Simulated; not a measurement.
# ZnO (P6_3mc): P_Zn, q = −1, part 2 of 2

One charge state (−1) of a substitutional impurity in ZnO (P6_3mc), run in a cell of 72 host atoms with 1 Zn taken out and 1 P put in.

Plane-wave PAW DFT, r2SCAN; relaxation and single points of a defect supercell at fixed charge in a uniform background.

So far: Starting point; Geometry, r2SCAN.

**2. Geometry, r2SCAN (continued)**

Level of this step: plane-wave PAW DFT, r2SCAN; relaxation of all atoms of a defect supercell at fixed charge in a uniform background; PAW set soft_1.

Step by step:

| step | energy less that of the first step (eV) | largest force component (eV/Å) |
| --- | --- | --- |
| 1 | 0.0000 | 1.3994 |
| 2 | -0.7542 | 0.9034 |
| 3 | -1.5331 | 0.7198 |
| 4 | -1.7239 | 1.0433 |
| 5 | -2.1341 | 1.7549 |
| 6 | -1.3717 | 4.8055 |
| 7 | -2.4402 | 1.8520 |
| 8 | -2.7744 | 0.8105 |
| 9 | -2.9966 | 0.6952 |
| 10 | -3.2133 | 0.4817 |
| 11 | -3.1557 | 0.7577 |
| 12 | -3.3195 | 0.2003 |
| 13 | -3.3534 | 0.0507 |
| 14 | -3.3516 | 0.0814 |
| 15 | -3.3549 | 0.0141 |

Relaxation steps 6, 11, 14 were tried and not accepted.

The atoms that moved most (Å, from the sites as typed, ahead of the random displacement, the mean shift of all atoms taken out):

| atom | dx | dy | dz | length |
| --- | --- | --- | --- | --- |
| O40 | -0.028 | 0.000 | 0.883 | 0.884 |
| O11 | 0.334 | 0.187 | -0.098 | 0.395 |
| O43 | 0.009 | -0.368 | -0.132 | 0.391 |
| O35 | -0.295 | 0.175 | -0.138 | 0.370 |
| Zn34 | -0.017 | -0.001 | -0.261 | 0.261 |
| Zn33 | -0.033 | 0.018 | -0.239 | 0.242 |
| Zn41 | 0.001 | -0.034 | -0.229 | 0.232 |
| Zn9 | 0.027 | 0.012 | -0.201 | 0.203 |

The largest force component ends at 0.0141 eV/Å, within the tolerance of 0.02 eV/Å. The energy fell by 3.35 eV, counted from the randomly displaced start.

Neighbours of P38 at the end:

| atom | distance (Å) |
| --- | --- |
| O43 | 1.652 |
| O11 | 1.655 |
| O35 | 1.655 |
| O40 | 2.922 |
| Zn62 | 3.207 |
| Zn70 | 3.219 |
| Zn30 | 3.227 |
| Zn46 | 3.240 |
| Zn6 | 3.255 |
| Zn14 | 3.260 |

**3. Single point**

Defect states can disperse in a cell of this size, so the energy is taken again at a 2×2×2 shifted mesh, on the relaxed structure. This run also reports how far each state near the gap is spread.

The sampling is now a 2×2×2 shifted mesh.

File qm1.point/input.yaml:

```yaml
crystal:
  checkpoint: "../qm1.relax.run"
  host: checkpoint
total_charge: -1
basis:
  ecutwfc: 500
  xc_grid: 2
hamiltonian:
  xc: r2scan
  pseudopotentials: { kind: paw, paw: { folder: soft_1 } }
kpoints:
  mp_grid: { grid: [2, 2, 2], shift: [0.5, 0.5, 0.5] }
scf:
  occupations: { method: fermi_dirac, width: 0.01 }
  max_iter: 60
output:
  forces: true
  eigenvalues: true
  charged_corrections:
    epsilon: [5.3, 5.3, 5.34]
    static_epsilon: [10.07, 10.07, 10.93]
    defect_position: [0.444444, 0.555556, 0.500209]
  eigenstates: { localisation: true }
  populations: true
  band_densities: [{ bands: [v1, v1] }, { bands: [c1, c1] }]
  write_density: true
  write_potential: true
  volumetric_format: npy
checkpoint:
  read: "../qm1.relax.run"
  write: "../qm1.point.run"
  compress: false
  write_wavefunctions: false
  write_every: 100000
```

Command:

```
dft run input.yaml --threads 4 --pin off --max-ram 15073MiB --backend cpu --events-out ev --progress --plain --runs-dir out
```

Numbers of over 12 decimals in the logs are rounded to 6 here.

Output:

```text
[...]
crystal.checkpoint: the structure is that of <dir>, a `relax` run, at its step 15: its result, under r2scan at a charge of -1 e; 72 atoms read, 0 with a starting moment; crystal.structure_sha256 for this input is
[...]
Crystal: 72 atoms, lattice volume = 850.248 Å³
Basis set: ecut = 500 eV, 21561 PW (Γ), exchange–correlation on 144×144×160 points (8 copies of the dense FFT grid, shifted against one another)
Bands: 393, of which v1, the nominal top of the filled ones, is band 321 counted from 1 (320 counted from 0)
Symmetry: 1 space group operations
[...]
k-points: 4 of 8 (time reversal used)
[...]
Stability of the state it starts from, as read at its close in the unpolarized treatment: not read negative (Ritz values of 1 − χ₀K, real part plus size of imaginary part, from 0.99 to 1.1, by its mixing steps under no symmetry)
[...]
SCF iter   8: F=-137639.096716 eV  HF=-137639.096716 eV  |F-HF|=1.01e-8  |Δ(HF+E_count)|=   4.74e-9  Δρ=2.06e-6  dr2=3.00e-8  dr2_τ=1.60e-9  ethr=1.56e-11  ⟨swp⟩=11.8  Hψ=12797  notcnv=0
SCF 1 converged in 8 iterations: F = -137639.096716 eV  dr2 = 3.00e-8
[...]
SCF converged after 8 iterations
Free energy (F): -137639.096716 eV
[...]
Internal energy: -137639.096716 eV  (E = F + TS)
E sigma→0 (E₀):  -137639.096716 eV
Fermi energy:    9.813566 eV
[...]
--- Forces (eV/Å), atoms counted from 1 ---
  atom   1  Zn     0.02284427    -0.00638770    -0.01150151
  atom   2  Zn     0.02553681     0.00975683    -0.02599280
  [... 3 atoms left out ...]
  atom   6  Zn     0.04350123    -0.00067056     0.02649617
  [... 4 atoms left out ...]
  atom  11  O     -0.00464181    -0.03661873    -0.04784701
  [... 2 atoms left out ...]
  atom  14  Zn     0.00811139     0.04033511     0.03577131
  [... 15 atoms left out ...]
  atom  30  Zn     0.01895858    -0.00111945     0.00826217
  [... 4 atoms left out ...]
  atom  35  O     -0.03690977     0.03054953     0.00841341
  [... 2 atoms left out ...]
  atom  38  P     -0.02187522    -0.02772613     0.00038307
  [... 1 atom left out ...]
  atom  40  O      0.02399385     0.01958489     0.04552339
  [... 2 atoms left out ...]
  atom  43  O      0.03654564     0.02783722     0.02440006
  [... 2 atoms left out ...]
  atom  46  Zn    -0.03277267    -0.00550487     0.00322325
  [... 15 atoms left out ...]
  atom  62  Zn     0.00404115    -0.00961768     0.00573026
  [... 10 atoms left out ...]
  max |Σ_I F_I| component: 8.29e-3 eV/Å
[...]
F Makov-Payne    = n/a  (the rows are of the electrons' constant alone; dft place-levels tells what screens the charge)
[...]
--- Band table (eV) ---
[...]
[... further k-points left out ...]
--- Löwdin populations: 72 sites ---
  site symbol       q [e]
     0     Zn     10.5448
     1     Zn     10.5416
  [... 3 atoms left out ...]
     5     Zn     10.5927
  [... 4 atoms left out ...]
    10      O      6.9904
  [... 2 atoms left out ...]
    13     Zn     10.5804
  [... 15 atoms left out ...]
    29     Zn     10.5773
  [... 4 atoms left out ...]
    34      O      6.9902
  [... 2 atoms left out ...]
    37      P      3.8731
  [... 1 atom left out ...]
    39      O      7.3097
  [... 2 atoms left out ...]
    42      O      6.9889
  [... 2 atoms left out ...]
    45     Zn     10.5797
  [... 15 atoms left out ...]
    61     Zn     10.5770
  [... 10 atoms left out ...]
  spilling = 0.009405 (of n_electrons = 642.000000)
--- Band densities, each state counted as filled ---
  window                                       electrons  max residual (eV)  cut levels
  bands: [v1, v1]                               2.000000             2.2e-9           0
  bands: [c1, c1]                               2.000000             3.7e-4           0
```

It took 4.1 min on 4 threads of Arm Neoverse V1, shared host; peak memory 7.3 GiB; 16 min of CPU time.

In the SCF lines HF is the Harris–Foulkes energy and dr2 the Hartree energy of the density residual, in eV; the loop may stop once dr2 is under the threshold and the program's other checks hold. Hψ counts applications of the Hamiltonian.

Under r2SCAN at a 2×2×2 shifted mesh the largest force component on this structure is 0.07 eV/Å.

From eigenstates.tsv, first k-point; energies on the run's zero. The participation number counts the atoms that a state is spread over, of 72; bands count from 0.

| spin | band | energy (eV) | occupation | participation | largest share on | share |
| --- | --- | --- | --- | --- | --- | --- |
| both | 315 | 6.628 | 2.00 | 29.5 | O40 | 0.10 |
| both | 316 | 6.667 | 2.00 | 32.8 | O40 | 0.09 |
| both | 317 | 6.726 | 2.00 | 23.6 | O15 | 0.12 |
| both | 318 | 6.890 | 2.00 | 24.7 | O39 | 0.11 |
| both | 319 | 7.633 | 2.00 | 7.5 | O40 | 0.26 |
| both | 320 | 9.468 | 2.00 | 63.0 | Zn70 | 0.03 |
| both | 321 | 10.161 | 0.00 | 53.1 | Zn14 | 0.04 |
| both | 322 | 10.500 | 0.00 | 59.1 | Zn6 | 0.04 |
| both | 323 | 10.661 | 0.00 | 59.2 | Zn46 | 0.03 |
| both | 324 | 11.178 | 0.00 | 57.0 | O23 | 0.03 |
| both | 325 | 11.288 | 0.00 | 59.4 | Zn9 | 0.03 |

Under r2SCAN at the first k-point of a 2×2×2 shifted mesh, the highest filled state is spread over 63 of 72 atoms, and the lowest empty one, 0.69 eV above it, is spread over 53 of 72 atoms.

Valence electrons by atom (Löwdin), nearest atoms first, with the excess over far atoms of the same element, which can also hold differences between inequivalent host sites (the log counts sites from 0):

| atom | distance from the centre (Å) | electrons | excess |
| --- | --- | --- | --- |
| P38 | 0.07 | 3.873 | - |
| O11 | 1.66 | 6.990 | -0.336 |
| O43 | 1.69 | 6.989 | -0.338 |
| O35 | 1.70 | 6.990 | -0.336 |
| O40 | 2.86 | 7.310 | -0.017 |
| Zn14 | 3.23 | 10.580 | 0.032 |
| Zn46 | 3.23 | 10.580 | 0.031 |
| Zn30 | 3.23 | 10.577 | 0.029 |

Smooth density of the highest filled band in the ac plane at fractional y = 0.556, through the centre, with atoms of Zn and O and P within 0.45 Å of it.

Ten steps, logarithmic in the rise over the least value, from '0' (0.02 × 1e-2 Å⁻³) to '9' (3.82 × 1e-2 Å⁻³), each cell a mean:
```
222211111116730111111322111
122221111004410111122222111
223322111001100011223332111
333333221036641022233333333
332223331159973123332223444
312322332258963223222312344
137741222235642122136751233
069961111001100011038972132
037741110134543111126751232
321223211468876312222223333
443344311579997412443344433
445645310367775202445634433
345644312344443222345644322
355554223456654332245554222
345553112345543221135554322
444433211123332000133444443
322122222111111112221123444
224421232210001232213431344
058850232123331232126973233
058851222147862122137872122
114431221147752122224530233
321122221102210122222112333
432223222112221122332223333
325522211115631111223633323
```
Columns run along a (9.7 Å), rows up along c (10.4 Å). Atoms in or near the plane, at fractional coordinates: Zn at (0.11, 0.00), O at (0.11, 0.19), Zn at (0.11, 0.50), O at (0.11, 0.69), Zn at (0.44, 0.97), O at (0.44, 0.17), P at (0.45, 0.49), O at (0.44, 0.77), Zn at (0.78, 0.00), O at (0.78, 0.19), Zn at (0.78, 0.50), O at (0.77, 0.69).

Smooth density of the lowest empty band in the ac plane at fractional y = 0.556, through the centre, with atoms of Zn and O and P within 0.45 Å of it.

Ten steps, logarithmic in the rise over the least value, from '0' (0.01 × 1e-2 Å⁻³) to '9' (4.64 × 1e-2 Å⁻³), each cell a mean:
```
223322111113411111122322111
133332101112211111123332111
233332111111111111223332111
333333221112211122223333333
433233332157762123322223444
324432332157763123224422444
247862232123331222247862344
159972232100001232148972233
147851233211122333236851233
322223333322334333322222343
444345433333455333443334434
445645421343255312445634323
345654212244344210345644212
356664133145543210355554212
355654111133333210245554322
444443210111111112334444333
432223332210001223322223444
225532343200001233224532344
158961333124431233237973233
148862232157762122247973233
225642222147752122235641233
332222222102211122222223334
432233222111111112232223333
334522211222311111223523322
```
Columns run along a (9.7 Å), rows up along c (10.4 Å). Atoms in or near the plane, at fractional coordinates: Zn at (0.11, 0.00), O at (0.11, 0.19), Zn at (0.11, 0.50), O at (0.11, 0.69), Zn at (0.44, 0.97), O at (0.44, 0.17), P at (0.45, 0.49), O at (0.44, 0.77), Zn at (0.78, 0.00), O at (0.78, 0.19), Zn at (0.78, 0.50), O at (0.77, 0.69).

Valence density in the ac plane at fractional y = 0.556, through the centre, with atoms of Zn and O and P within 0.45 Å of it. It is the smooth field of the valence electrons, not physical close to the nuclei.

Ten steps, logarithmic in the rise over the least value, from '_' (0 e/Å³) to '@' (31 e/Å³), each cell a mean:
```
..--####==..........==@@@@**::........--**%%++::......
....::::............::++**==............::::::........
____________________..::::..______________________..__
____________________..----::..________________________
________________....--++**==::....____________________
....::::::..........==****++::..........::::::........
..--++**==::....__..::====--..........--++++==::......
..--****++::__________......________..==****++::..____
__::====--..________________________..::====--..______
__..::::..__________........__________..::::..________
__::==++--..______....::::::..________::==++--..______
..==%%@@**::____....::......::..____..==%%@@**::..____
..--##%%++::....::::::....::::::::....--##%%++::......
....::--::....::::::::....::::::::......::--::........
______________..::....____....::....__________________
______________________________________________________
______________________________________________________
..::----::........__........__..........----::........
..--++**==::........::====--::........--++**==::......
..==****++::..__....==****++::........--****++::..____
__::--==--..______..--++++==::________::--==--..______
__..::::..__________..::--::..________..::::..________
..::++++--..________..::::..__________::==++--..______
..++@@@@**::______..--**##==..______..==%%@@##::..____
```
Columns run along a (9.7 Å), rows up along c (10.4 Å). Atoms in or near the plane, at fractional coordinates: Zn at (0.11, 0.00), O at (0.11, 0.19), Zn at (0.11, 0.50), O at (0.11, 0.69), Zn at (0.44, 0.97), O at (0.44, 0.17), P at (0.45, 0.49), O at (0.44, 0.77), Zn at (0.78, 0.00), O at (0.78, 0.19), Zn at (0.78, 0.50), O at (0.77, 0.69).

From the caveats of place-levels on the r2SCAN run of this state at a 2×2×2 shifted mesh, each cut to its opening words:

- charge −1: how wide its charge is, is not read beside other atoms or cores, and a band state would take no correction
- charge −1: a band-filling correction moves a carrier to the host's band edge, which changes its energy by -1.980 eV
- charge −1: its alignment with the host at atomic sites is doubtful: the mean over the far sites moves by -0.0694 eV from their farther parts to their nearer, more than [...]
- charge −1: the far atoms show a dipole or second moment of the defect's charge, for which the correction takes or leaves out 0.064 eV: further moments aren't read, and [...]
- charge −1: its displacements don't fall off away from the defect: farther atoms stand 0.049 Å off the host's places

**4. Summary of results**

| Property | Result |
| --- | --- |
| charge | −1 |
| total moment | none, the run has no spin polarisation |
| energy gained in the first finished relaxation of this state as set up | 3.35 eV, from the randomly displaced start |
| largest displacement from the ideal sites | 0.88 Å |
| neighbours of P38 | O 1.65, O 1.65, O 1.66, O 2.92, Zn 3.21, Zn 3.22, Zn 3.23, Zn 3.24, Zn 3.25, Zn 3.26 Å |
| move of P38 off its site | 0.07 Å |
| highest filled state at the first k-point | spread over 63 of 72 atoms |
| lowest empty state at the first k-point | 0.69 eV above it, spread over 53 of 72 atoms |

What this shows: At charge −1 the cell relaxes by 3.35 eV from its start (a figure that depends in part on that start) in its first finished relaxation; after the last one (r2SCAN) atoms stand up to 0.88 Å from the ideal sites; at the first k-point the highest filled state is spread over 63 of 72 atoms and the lowest empty one lies 0.69 eV above it. place-levels (r2SCAN) holds charge −1 at 0 μB (lowest) and 2 μB (1.30 eV over the lowest), and puts (0/−1) at 1.26 eV (with band filling) (no change of the lowest state) above the valence top, with a gap of 1.23 eV. The energy fell by 3.355 eV from the randomly displaced start; against the sites as typed, O40 ends farthest off, by 0.88 Å, once the mean shift is taken out. Against a neutral run at the same places, place-levels reads the difference in charge as wide (2.95 Å where it is widest against the cell, wide from 1.46 Å); the carrier so read can be that of either run. Under r2SCAN at a 2×2×2 shifted mesh, the place-levels run that reads this state adds a band-filling term of -1.98 eV, which it does where it finds carriers beyond a band edge of the host. What this leaves open: r2SCAN makes the gap too small and tends to spread out bound carriers.

[Logs are printed without paths, hosts, clocks, repeated set-up lines and the standing remarks that a program may print on its own settings, such as how far it seeks lower states.]

[Hosts, paths, dates, database ids (printed as entryN), source tags and the programs' standing remarks are cut or masked in the printed files.]

[A defect's name tells the site on which it was built; relaxed atoms can leave that site.]

[For some hosts the program warned that the k-mesh of the response run may be too coarse for force constants and the static dielectric constant; such warnings are not shown here.]
